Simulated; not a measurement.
## How settings change the result for glassy Ba4.1Hf30.6O65.3 (121 atoms)

One fixed geometry of glassy Ba4.1Hf30.6O65.3 (121 atoms) is solved on a ladder of settings. A setting counts as converged where the r.m.s. difference of forces stays under 1 % of the r.m.s. force.

Method: Kohn-Sham DFT, PBE, PAW (set soft_2), plane waves.

**What experiment says.** The Hf-O bond length of an amorphous hafnium oxide film with 12% of Hf replaced by Ba, grown by pulsed laser deposition, was obtained by fitting Hf L3-edge EXAFS (“Structure-evolution-designed amorphous oxides for dielectric energy storage”, 2023, PMC10213053): nearest Hf–O distance 2.08 Å.

This is a report of a sequence of runs, with most program output left out.

**1. Starting point**

The cell holds 121 atoms: 5 Ba, 37 Hf and 79 O. Cell: a = 11.844 Å, b = 11.844 Å, c = 11.844 Å, α = 90.0°, β = 90.0°, γ = 90.0°. 121 atoms (5 Ba, 37 Zr, 79 O) placed at random at 5.15 g/cm³, melted at 4500 K for 20 ps at fixed volume with the Morse and Coulomb pair potential with partial charges (Pedone, Malavasi, Menziani, Cormack and Segre, J. Phys. Chem. B 110, 11780 (2006)). Quenched from 4500 K to 300 K at 20 K/ps and fixed volume, held 20 ps at zero pressure. Then Zr was replaced by Hf (the potential has no terms for the new elements, so the cell is a start for a DFT relaxation).

Before any run, some limits are plain. The quench rate of 20 K/ps is orders of magnitude faster than experiment, which tends to freeze in extra defects. The network of bonds at the start is that of the classical potential that made the cell, and needn't be the one that DFT or experiment would give. The Brillouin zone is sampled at Γ only, in a cell whose shortest periodic width is 12 Å. No spin–orbit coupling is included, so levels derived from the heavy atoms are approximate.

**2. Plane-wave single point**

This run is the reference for what follows, at a cutoff of 420 eV.

input.yaml

```yaml
crystal:
  lattice:
    - [11.84387, 0.0, 0.0]
    - [0.0, 11.84387, 0.0]
    - [0.0, 0.0, 11.84387]
  atoms:
    - { symbol: Ba, position: [0.85, 0.82379, 0.66328] }
    - { symbol: Ba, position: [0.1396, 0.11506, 0.2547] }
    - { symbol: Ba, position: [0.17667, 0.49328, 0.90998] }
    - { symbol: Ba, position: [0.98661, 0.83064, 0.0707] }
    - { symbol: Ba, position: [0.29773, 0.07016, 0.62916] }
    - { symbol: Hf, position: [0.5816, 0.62602, 0.71347] }
    - { symbol: Hf, position: [0.58987, 0.88433, 0.49111] }
    - { symbol: Hf, position: [0.58168, 0.29778, 0.18738] }
    - { symbol: Hf, position: [0.13544, 0.83088, 0.7867] }
    - { symbol: Hf, position: [0.78082, 0.32914, 0.92716] }
    - { symbol: Hf, position: [0.3117, 0.34652, 0.14643] }
    - { symbol: Hf, position: [0.36565, 0.28867, 0.40798] }
    - { symbol: Hf, position: [0.51295, 0.48762, 0.00178] }
    - { symbol: Hf, position: [0.47963, 0.0109, 0.03522] }
    - { symbol: Hf, position: [0.66908, 0.78989, 0.92892] }
    - { symbol: Hf, position: [0.31833, 0.45957, 0.59974] }
    - { symbol: Hf, position: [0.06321, 0.57212, 0.18284] }
    - { symbol: Hf, position: [0.09283, 0.3846, 0.39725] }
    - { symbol: Hf, position: [0.76646, 0.09789, 0.13195] }
    - { symbol: Hf, position: [0.89167, 0.57307, 0.86896] }
    - { symbol: Hf, position: [0.32531, 0.74215, 0.57983] }
    - { symbol: Hf, position: [0.36555, 0.74959, 0.89959] }
    - { symbol: Hf, position: [0.04593, 0.28151, 0.76097] }
    - { symbol: Hf, position: [0.86596, 0.28501, 0.27936] }
    - { symbol: Hf, position: [0.54874, 0.74853, 0.20864] }
    - { symbol: Hf, position: [0.63448, 0.0772, 0.76209] }
    - { symbol: Hf, position: [0.36945, 0.26086, 0.8591] }
    - { symbol: Hf, position: [0.31707, 0.5976, 0.29773] }
    - { symbol: Hf, position: [0.86678, 0.97269, 0.35235] }
    - { symbol: Hf, position: [0.82156, 0.42554, 0.58493] }
    - { symbol: Hf, position: [0.94504, 0.13969, 0.55446] }
    - { symbol: Hf, position: [0.16656, 0.10992, 0.95096] }
    [... 83 atom lines left out ...]
    - { symbol: O, position: [0.23661, 0.50271, 0.15905] }
    - { symbol: O, position: [0.62433, 0.96555, 0.63536] }
    - { symbol: O, position: [0.21411, 0.60072, 0.59471] }
    - { symbol: O, position: [0.98803, 0.70527, 0.49589] }
    - { symbol: O, position: [0.98353, 0.88669, 0.83896] }
    - { symbol: O, position: [0.90264, 0.11174, 0.2476] }
kpoints:
  mp_grid: { grid: [1, 1, 1] }
hamiltonian:
  xc: pbe
scf:
  occupations: { method: fixed }
output:
  forces: true
  stress: true
  populations: true
  dos:
    method: { smearing: { sigma: 0.15 } }
    de: 0.1
    projected: { site_lists: { Ba: [Ba], Hf: [Hf], O: [O] } }
  eigenvalues: true
  write_density: true
  write_potential: true
  volumetric_format: npy
  elf: true
```

Started as:

```
$ dft run input.yaml --threads 8 --pin off --max-ram 15872MiB --backend cpu --events-out ev --progress --plain --runs-dir out
```

It took 80 s on 8 threads of Intel Xeon at 2.70GHz, shared host; peak memory 3.7 GiB; 8.9 min of CPU time.

Numbers from this run:

```yaml
free_energy: -656461.6578 eV
free_energy_per_atom: -5425.3030 eV/atom
scf_cycles: 11
pressure: -2.896 GPa
r_m_s_force_component: 0.6479 eV/Å
longest_force: 3.459 eV/Å
fermi_energy: 11.76 eV
spacing_of_highest_filled_and_lowest_empty_level: 3.232 eV
spilling_of_the_projection: 0.003397
```

The r.m.s. force component of 0.65 eV/Å and the pressure of -2.9 GPa set the scale for the differences below.

**3. Charge -1 (smearing 0.025 eV, spin polarised)**

One electron is added with the atoms held, which probes the frontier levels; spin is allowed. Besides, the occupations change to fermi-dirac smearing of 0.025 eV.

input.yaml, the sections that differ from step 2:

```yaml
total_charge: -1
scf:
  occupations: { method: fermi_dirac, width: 0.025 }
  lower_state_search: "off"
output:
  forces: true
  stress: true
  populations: true
  dos:
    method: { smearing: { sigma: 0.1 } }
    de: 0.1
    projected: { site_lists: { Ba: [Ba], Hf: [Hf], O: [O] } }
  eigenvalues: true
  write_density: true
  write_potential: true
  volumetric_format: npy
magnetization:
  spin_polarized: true
# crystal, kpoints, hamiltonian: as in step 2
```

Wall time 2.8 min (8 threads); peak memory 6.5 GiB.

The program notes that spin was on with no starting moments.

Keys that differ from the reference: magnetization.spin_polarized = true, scf.lower_state_search = "off", scf.occupations.method = "fermi_dirac", scf.occupations.width = 0.025 and total_charge = -1.

Forces differ from the reference by 116 meV/Å r.m.s., 18 % of their size. It took 2.8 min and 19 cycles; the reference's time can't be set against it, since the two runs asked for unlike analyses. The charged cell sits on a uniform background, and 2 levels, counted over both spins, are partly filled, with a moment of 0.99 μB; smearing, self-interaction or a start without moments can each leave the charge so.

Read from the output:

| Quantity | Value |
| --- | --- |
| free energy | -656446.6908 eV |
| free energy per atom | -5425.1793 eV/atom |
| SCF cycles | 19 |
| pressure | -3.046 GPa |
| r.m.s. force component | 0.6102 eV/Å |
| longest force | 3.107 eV/Å |
| Fermi energy | 15.02 eV |
| levels partly filled by over 2 per cent | 2 |
| total moment | 0.9918 μB |
| absolute moment | 1.1 μB |
| spilling of the projection | 0.003471 |

Length of the force by element and coordination:

| element | coordination | atoms | mean length of the force (eV/Å) | spread | least | most |
| --- | --- | --- | --- | --- | --- | --- |
| Ba | all | 5 | 1.03 | 0.345 | 0.648 | 1.59 |
| Ba | 5 | 1 | 1.59 | 0 | 1.59 | 1.59 |
| Ba | 8 | 2 | 0.955 | 0.307 | 0.648 | 1.26 |
| Ba | 9 | 1 | 0.833 | 0 | 0.833 | 0.833 |
| Ba | 10 | 1 | 0.817 | 0 | 0.817 | 0.817 |
| Hf | all | 37 | 1.30 | 0.632 | 0.278 | 3.11 |
| Hf | 5 | 2 | 1.18 | 0.203 | 0.975 | 1.38 |
| Hf | 6 | 29 | 1.36 | 0.661 | 0.278 | 3.11 |
| Hf | 7 | 6 | 1.05 | 0.504 | 0.335 | 1.69 |
| O | all | 79 | 0.749 | 0.318 | 0.125 | 1.75 |
| O | 2 | 2 | 1.15 | 0.0583 | 1.09 | 1.20 |
| O | 3 | 47 | 0.744 | 0.292 | 0.127 | 1.36 |
| O | 4 | 29 | 0.724 | 0.353 | 0.125 | 1.75 |
| O | 5 | 1 | 0.889 | 0 | 0.889 | 0.889 |

Löwdin charges by element and coordination (they lack the spilled electrons, 0.043 e an atom on average):

| element | coordination | atoms | mean charge (e) | spread | least | most |
| --- | --- | --- | --- | --- | --- | --- |
| Ba | all | 5 | 1.80 | 0.0126 | 1.78 | 1.81 |
| Ba | 5 | 1 | 1.78 | 0 | 1.78 | 1.78 |
| Ba | 8 | 2 | 1.80 | 0.009 | 1.79 | 1.81 |
| Ba | 9 | 1 | 1.80 | 0 | 1.80 | 1.80 |
| Ba | 10 | 1 | 1.81 | 0 | 1.81 | 1.81 |
| Hf | all | 37 | 1.40 | 0.0586 | 1.26 | 1.53 |
| Hf | 5 | 2 | 1.34 | 0.0787 | 1.26 | 1.42 |
| Hf | 6 | 29 | 1.40 | 0.0578 | 1.29 | 1.53 |
| Hf | 7 | 6 | 1.41 | 0.0401 | 1.36 | 1.48 |
| O | all | 79 | -0.718 | 0.0504 | -0.891 | -0.632 |
| O | 2 | 2 | -0.704 | 0.0042 | -0.708 | -0.700 |
| O | 3 | 47 | -0.701 | 0.0416 | -0.817 | -0.632 |
| O | 4 | 29 | -0.743 | 0.0538 | -0.891 | -0.637 |
| O | 5 | 1 | -0.771 | 0 | -0.771 | -0.771 |

Magnetic moments by element and coordination:

| element | coordination | atoms | mean moment (μB) | spread | least | most |
| --- | --- | --- | --- | --- | --- | --- |
| Ba | all | 5 | 0.0063 | 0.0073 | 7.0e-4 | 0.0199 |
| Ba | 5 | 1 | 0.0199 | 0 | 0.0199 | 0.0199 |
| Ba | 8 | 2 | 8.0e-4 | 1.0e-4 | 7.0e-4 | 0.001 |
| Ba | 9 | 1 | 0.0019 | 0 | 0.0019 | 0.0019 |
| Ba | 10 | 1 | 0.0081 | 0 | 0.0081 | 0.0081 |
| Hf | all | 37 | 0.0059 | 0.0104 | 1.0e-4 | 0.0557 |
| Hf | 5 | 2 | 0.009 | 0.0081 | 9.0e-4 | 0.0171 |
| Hf | 6 | 29 | 0.0045 | 0.0065 | 1.0e-4 | 0.027 |
| Hf | 7 | 6 | 0.0118 | 0.0198 | 5.0e-4 | 0.0557 |
| O | all | 79 | 3.0e-4 | 0.0011 | -0.0052 | 0.0042 |
| O | 2 | 2 | 0 | 0 | 0 | 0 |
| O | 3 | 47 | 3.0e-4 | 5.0e-4 | -6.0e-4 | 0.0017 |
| O | 4 | 29 | 3.0e-4 | 0.0016 | -0.0052 | 0.0042 |
| O | 5 | 1 | 0 | 0 | 0 | 0 |

Density of states as counts of states in windows of 1 eV (from the Fermi level), total and the larger projections:

| from (eV) | to (eV) | total up | total down | O p | Hf d |
| --- | --- | --- | --- | --- | --- |
| -10 | -9 | 0.1 | 0.1 | 0.1 | 0.0 |
| -9 | -8 | 18.3 | 18.2 | 25.4 | 7.7 |
| -8 | -7 | 45.0 | 44.9 | 64.5 | 20.3 |
| -7 | -6 | 51.7 | 51.8 | 80.4 | 17.3 |
| -6 | -5 | 52.5 | 52.5 | 89.4 | 10.5 |
| -5 | -4 | 51.9 | 51.9 | 94.3 | 5.9 |
| -4 | -3 | 17.6 | 17.6 | 32.9 | 1.4 |
| -3 | -1 | 0.0 | 0.0 | 0.0 | 0.0 |
| -1 | 0 | 1.5 | 0.1 | 0.2 | 1.0 |
| 0 | 1 | 23.4 | 23.9 | 5.1 | 36.4 |
| 1 | 2 | 41.6 | 41.7 | 10.3 | 62.8 |
| 2 | 3 | 44.0 | 44.3 | 12.8 | 59.2 |
| 3 | 4 | 34.3 | 34.4 | 9.2 | 33.5 |

Between -26 and -10 eV lie 706 more states.

The stored curve holds about 1182 of the 1487 electrons; the rest, give or take the few that broadening carries across the Fermi level, lie in deeper levels below its range.

The levels nearest the highest filled one (over half full), pooled over k-points and spins:

| level less the highest filled one (eV) | occupation |
| --- | --- |
| -3.38 | 1 |
| -3.36 | 1 |
| -3.36 | 1 |
| -3.27 | 1 |
| -3.26 | 1 |
| 0 | 0.7 |
| 0.0429 | 0.295 |
| 0.169 | 0.003 |
| 0.186 | 0.001 |
| 0.210 | 0.001 |
| 0.276 | 0 |
| 0.279 | 0 |

Spin density in the ac plane at fractional y = 0.112, with atoms of Ba and Hf and O within 0.2 Å of it.

Ten even steps from '0' (-0.22 × 1e-2 e/Å³) to '9' (2.23 × 1e-2 e/Å³), each cell a mean:
```
000000000111000000000000000000000
000000000011000000000000000000000
000000111111111000000000110000000
000000011233321100000000000000000
000000012467642111110101100000000
000000012479864211111101110000000
000000001379864211111101110000000
000000000024432211110000000000000
000000012211011111110000000000000
000011001344210111100000000000000
000011110122110011100000000000000
000011111011100011100000000000000
000011110011100010000000000000000
000001110013101100111110000000000
000000000000001110111110000000000
000000000011011110011100000000000
000000111111001110000000000000000
000000111111000000000000000000000
000000000000000000000000000000000
000000000000000000000000000000000
000000000001111000000000000000000
000000000011111100000000000000000
000000000001111100000000000000000
000000000000011000000000000000000
```
Columns run along a (11.8 Å), rows up along c (11.8 Å). Atoms in or near the plane, at fractional coordinates: Ba at (0.14, 0.25), Hf at (0.77, 0.13), Hf at (0.17, 0.95), O at (0.32, 0.42), O at (0.35, 0.97), O at (0.80, 0.46), O at (0.60, 0.09), O at (0.90, 0.25).

Electrostatic potential energy in the ac plane at fractional y = 0.112, with atoms of Ba and Hf and O within 0.2 Å of it. With pseudopotentials it is smooth inside the atoms' cores, unlike the true potential.

Values in eV, 13 rows by 16 columns, each cell a mean:
```
 13  -5 -26 -23   5 -20  -2  14  14  17  17  17  15  14  13  15
 -8   7  -7  -2  13  14  16  17  16  13  11   9  -2   6   2   3
 15  17  16  15  15  14  15  16  12 -10 -20   1  13  11   9  13
 17  18  17  13   3   4  12  15  11 -10 -19   1  15  16  13  16
 12   5  14   2 -22 -19   5  14  15  13  12  15  17  15   6   3
 -2  14  16   8  -9  -7  10  15  17  17  16  17  17  10 -18 -26
  7  16  17  16  11   4  14  16  16  12   7  11  -7  -3  -3 -11
 16  16  15  16  -1 -23   9  15  13   7   4   9  -5   1  14  14
 14   1  -7   5  14  12  13  15  16  15  14  15  16  15  13  16
  9 -20 -28 -13  12  16  17  17  17  17  16  14  12   5 -23   2
 13  -3 -12   2  14  17  18  17  17  16  13  -6 -18  -2   2  14
 16  14  12  14  16  17  15  13  10 -20  -3 -14 -25  -7  15  18
 16   8  -6   0  13   4   9   8   9   3  12  10   5  12  17  18
```
Columns run along a (11.8 Å; values clipped at the 3rd and 97th percentile), rows up along c (11.8 Å). Atoms in or near the plane, at fractional coordinates: Ba at (0.14, 0.25), Hf at (0.77, 0.13), Hf at (0.17, 0.95), O at (0.32, 0.42), O at (0.35, 0.97), O at (0.80, 0.46), O at (0.60, 0.09), O at (0.90, 0.25).

**4. Cutoff 250 eV**

The basis is cut, and this run measures the price in accuracy. It goes from 420 to 250 eV.

input.yaml, the sections that differ from step 3:

```yaml
scf:
  occupations: { method: fixed }
output:
  forces: true
  stress: true
  populations: true
  dos:
    method: { smearing: { sigma: 0.15 } }
    de: 0.1
    projected: { site_lists: { Ba: [Ba], Hf: [Hf], O: [O] } }
  eigenvalues: true
basis:
  ecutwfc: "250 eV"
# crystal, kpoints, hamiltonian: as in step 3
# total_charge: removed
# magnetization: removed
```

The job ended after 37 s (8 threads; peak memory 2.2 GiB).

The program notes that the cutoff lies under the one recommended for these potentials.

Forces differ from the reference by 119 meV/Å r.m.s., 18 % of their size, far over a tolerance of 1 %; the energy by +1461 meV/atom, the pressure by +0.35 GPa and the gap by -0.038 eV. The setting is coarser than the default on purpose.

**5. Cutoff 300 eV**

A lower cutoff means fewer plane waves; the question is what that does to the forces. It goes from 420 to 300 eV.

input.yaml, the sections that differ from step 4:

```yaml
output:
  forces: true
  stress: true
  populations: intrinsic
  dos:
    method: { smearing: { sigma: 0.1 } }
    de: 0.1
    projected: { site_lists: { Ba: [Ba], Hf: [Hf], O: [O] } }
  eigenvalues: true
basis:
  ecutwfc: "300 eV"
# crystal, kpoints, hamiltonian, scf: as in step 4
```

Elapsed: 45 s, on 8 threads; peak memory 2.6 GiB; 4.8 min of CPU time.

Forces differ from the reference by 37 meV/Å r.m.s., 5.7 % of their size, far over a tolerance of 1 %; the energy by +321 meV/atom, the pressure by -0.38 GPa and the gap by -0.013 eV. The setting is coarser than the default on purpose.

**6. Functional LDA**

LDA has no gradient correction and tends to overbind.

This step: Kohn-Sham DFT, LDA, PAW (set soft_2), plane waves.

input.yaml, the sections that differ from step 5:

```yaml
hamiltonian:
  xc: lda
output:
  forces: true
  stress: true
  populations: true
  dos:
    method: { smearing: { sigma: 0.15 } }
    de: 0.1
    projected: { site_lists: { Ba: [Ba], Hf: [Hf], O: [O] } }
  eigenvalues: true
# crystal, kpoints, scf: as in step 5
# basis: removed
```

Wall time 61 s (8 threads); peak memory 3.5 GiB.

Forces differ from the reference by 141 meV/Å r.m.s., 22 % of their size; the pressure by -11 GPa and the gap by -0.15 eV.

**7. Other settings**

Changed here: hamiltonian.hubbard.double_counting = "fll" and hamiltonian.hubbard.sites = [{"species": "Hf", "l": "d", "u_eff": 2.0}].

This step: Kohn-Sham DFT, PBE+U, PAW (set soft_2), plane waves.

input.yaml, the sections that differ from step 6:

```yaml
hamiltonian:
  xc: pbe
  hubbard: { sites: [{ species: Hf, l: d, u_eff: 2.0 }], double_counting: fll }
output:
  forces: true
  stress: true
  populations: intrinsic
  dos:
    method: { smearing: { sigma: 0.08 } }
    de: 0.1
    projected: { site_lists: { Ba: [Ba], Hf: [Hf], O: [O] } }
  eigenvalues: true
# crystal, kpoints, scf: as in step 6
```

The job ended after 87 s (8 threads; peak memory 3.9 GiB).

Forces differ from the reference by 48 meV/Å r.m.s., 7.4 % of their size; the pressure by +1.9 GPa and the gap by +0.11 eV.

**8. Cost against change**

Differences are against the plane-wave reference (Kohn-Sham DFT, PBE, PAW (set soft_2), plane waves), whose r.m.s. force component is 0.648 eV/Å. Energies are set beside the reference only for runs with its functional, potentials and electron count. The program adds a Pulay correction for the finite basis to its stress, so pressure follows the cutoff otherwise than in a code without one. Times are for 8 threads of Intel Xeon at 2.70GHz, shared host. The reference's time includes ELF and grids, which some other runs skip.

| run | Δ force, r.m.s. (meV/Å) | share of r.m.s. force (%) | Δ energy (meV/atom) | Δ pressure (GPa) | Δ gap (eV) | cycles | time | host memory (GiB) |
| --- | --- | --- | --- | --- | --- | --- | --- | --- |
| reference | - | - | - | - | - | 11 | 80 s | 3.7 |
| charge -1 (smearing 0.025 eV, spin polarised) | 116 | 17.9 | - | - | - | 19 | 2.8 min | 6.5 |
| cutoff 250 eV | 119 | 18.3 | 1461 | 0.351 | -0.0377 | 12 | 37 s | 2.2 |
| cutoff 300 eV | 36.8 | 5.68 | 321 | -0.380 | -0.0128 | 11 | 45 s | 2.6 |
| functional LDA | 141 | 21.7 | - | -10.6 | -0.148 | 11 | 61 s | 3.5 |
| hamiltonian.hubbard.double_counting = "fll" and hamiltonian.hubbard.sites = [{"species": "Hf", "l": "d", "u_eff": 2.0}] | 47.7 | 7.36 | - | 1.91 | 0.105 | 15 | 87 s | 3.9 |

(Part 1 of 2 ends here.)

[Logs are printed without paths, hosts, clocks, repeated set-up lines and the standing remarks that a program may print on its own settings, such as how far it seeks lower states.]

[Hosts, paths, dates, database ids (printed as entryN), source tags and the programs' standing remarks are cut or masked in the printed files.]
